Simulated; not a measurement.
# SiC (Moissanite 3C, F-43m): modes against uniaxial strain along [110], part 2 of 2

Aim: how do the optical modes of SiC (Moissanite 3C, F-43m) shift and split under this strain?

DFT LDA, scalar-relativistic, plane waves, PAW; PAW set soft_1.

So far, mean static dielectric tensor (ions relaxed, fixed cell): step 4 (zone-centre response at rest) 10.3.

## Step 8: Modes of this member: uniaxial strain of -4 % along [110]

The zone-centre modes follow for uniaxial strain of -4 % along [110].

Contents of input.yaml:

```yaml
crystal:
  lattice:
    - [-0.0406293547, 2.1185821187, 2.1960593573]
    - [2.1185821187, -0.0406293547, 2.1960593573]
    - [2.077952764, 2.077952764, 0.0]
  atoms:
    - { symbol: C, position: [0.7479003154, 0.7479003154, 0.7520996846] }
    - { symbol: Si, position: [0.0020996846, 0.0020996846, -0.0020996846] }
kpoints:
  mp_grid: { grid: [12, 12, 12] }
hamiltonian:
  xc: lda
  pseudopotentials: { kind: paw, paw: { folder: soft_1 }, xc_functional: pbe }
scf:
  occupations: { method: fixed }
output:
  eigenvalues: true
phonons:
  method: dfpt
```

Launch:

```bash
> dft run input.yaml --threads 4 --pin off --max-ram 10240MiB --backend cpu --events-out ev --progress --plain --runs-dir out
```

Elapsed: 7.3 s, on 4 threads of Arm Neoverse V2, shared host; peak memory 0.46 GiB; 26 s of CPU time.

Numbers from this step:

```yaml
sum_rule_residual_before_enforcement: 8.61e-5 eV/Å²
highest_optical_mode_at_the_zone_centre_no_lo_to_term: 834.8 cm⁻¹
lowest_optical_zone_centre_mode: 801.2 cm⁻¹
```

Without the LO-TO term. Patterns of degenerate modes are one choice out of their space. Modes at Γ, with each element's share of the kinetic energy:

```
mode  frequency (cm⁻¹)  symmetry  C %  Si %
   1               0.0  acoustic   30    70
   2               0.0  acoustic   30    70
   3               0.0  acoustic   30    70
   4             801.2        B2   70    30
   5             829.8        A1   70    30
   6             834.8        B1   70    30
```

Without the LO-TO term the lowest optical mode is real, 801 cm⁻¹, and the highest lies at 834.8 cm⁻¹.

## Step 9: The series together

The members are set side by side, also those not shown above.

Stress is positive in compression; energies are extrapolated to zero smearing, and E0 is that at rest; the edges not held and the atoms are relaxed in each cell. State of the crystal along the series:

```
strain (%)  stress along the axis (GPa)  free strain along [-110] (%)  free strain along [001] (%)  E - E0 (meV/atom)  gap on mesh (eV)
        -4                        21.02                       -0.2459                        1.456              25.91            0.8338
        -3                        15.36                       -0.1847                        1.099               14.3            0.9617
        -2                        9.969                       -0.1235                       0.7405              6.237             1.082
        -1                        4.855                      -0.06183                       0.3732              1.529             1.195
         0                     -4.44e-5                             0                            0                  0             1.301
         1                       -4.605                       0.06189                      -0.3794              1.471             1.206
         2                       -8.972                        0.1226                      -0.7621              5.756             1.106
         3                        -13.1                         0.184                       -1.153               12.7             1.002
         4                          -17                        0.2459                        -1.55              22.12            0.8928
```

Without the LO-TO term; optical modes are counted from below at rest and tracked from member to member by their patterns, and modes that stay within 0.3 cm⁻¹ of each other stand once; labels, where given, are those at rest; the edges not held and the atoms are relaxed in each cell. Optical modes along the series:

```
strain (%)  optical mode 1 T2, moving along [110] (cm⁻¹)  optical mode 2 T2, moving along [001] (cm⁻¹)  optical mode 3 T2, moving along [-110] (cm⁻¹)
        -4                                         834.8                                         829.8                                          801.2
        -3                                         826.9                                         821.5                                            800
        -2                                           818                                         813.4                                          798.9
        -1                                         808.4                                         805.5                                          798.2
         0                                         797.8                                         797.8                                          797.8
         1                                         786.5                                         790.4                                          797.7
         2                                         774.3                                         783.3                                          797.9
         3                                         761.4                                         776.5                                          798.3
         4                                         747.8                                         769.9                                          799.1
```

Value and slope at zero strain of a cubic (a lower polynomial where under five rows exist) through the rows within 2 % of rest. Slopes at rest:

```
                                  mode  frequency (cm⁻¹)  shift per percent of strain (cm⁻¹)  shift per GPa of compressive stress (cm⁻¹)
 optical mode 1 T2, moving along [110]             797.8                              -10.94                                        2.31
 optical mode 2 T2, moving along [001]             797.8                               -7.52                                        1.59
optical mode 3 T2, moving along [-110]             797.8                               -0.26                                        0.06
```

## Step 10: Summary of results

```yaml
members: 9
highest_optical_mode_at_the_zone_centre_no_lo_to_term_at_rest: 797.8 cm⁻¹
young_s_modulus_along_110: 473 GPa
optical_mode_1_t2_moving_along_110_shift_per_percent: -10.94 cm⁻¹
optical_mode_2_t2_moving_along_001_shift_per_percent: -7.52 cm⁻¹
optical_mode_3_t2_moving_along_minus_110_shift_per_percent: -0.26 cm⁻¹
```

What this shows: The stress changes by 4.73 GPa for each percent, a Young’s modulus of 473 GPa along [110]. For each percent the free edges respond with 0.06 % along [-110] and -0.38 % along [001]. The strain lowers the symmetry: the level at 797.8 cm⁻¹ splits, into 834.8, 829.8 and 801.2 cm⁻¹ at -4 %. Within 2 % of rest optical mode 3 T2, moving along [-110] bends away from a straight line, so a single slope holds only near rest. The fastest shift in the table of slopes is -10.9 cm⁻¹ for each percent (optical mode 1 T2, moving along [110]), or 2.3 cm⁻¹ for each GPa of compressive stress. For small strain, the measured shift of a line that Raman or infrared light can see, divided by its slope, estimates the stress, if the state of stress is of this kind. For infrared-active modes these slopes hold for the transverse lines; longitudinal ones carry the field and shift otherwise. These are harmonic frequencies at zero temperature: anharmonic shifts, linewidths and thermal expansion are left out. The PAW files were made for PBE; the program adapts parts of them to the functional of the run, but their partial waves stay those of PBE, an approximation that was not tested in this session. Only the zone centre was solved, so an instability at another wavevector cannot show here.

[Logs are printed without paths, hosts, clocks, repeated set-up lines and the standing remarks that a program may print on its own settings, such as how far it seeks lower states.]

[Hosts, paths, dates, database ids (printed as entryN), source tags and the programs' standing remarks are cut or masked in the printed files.]
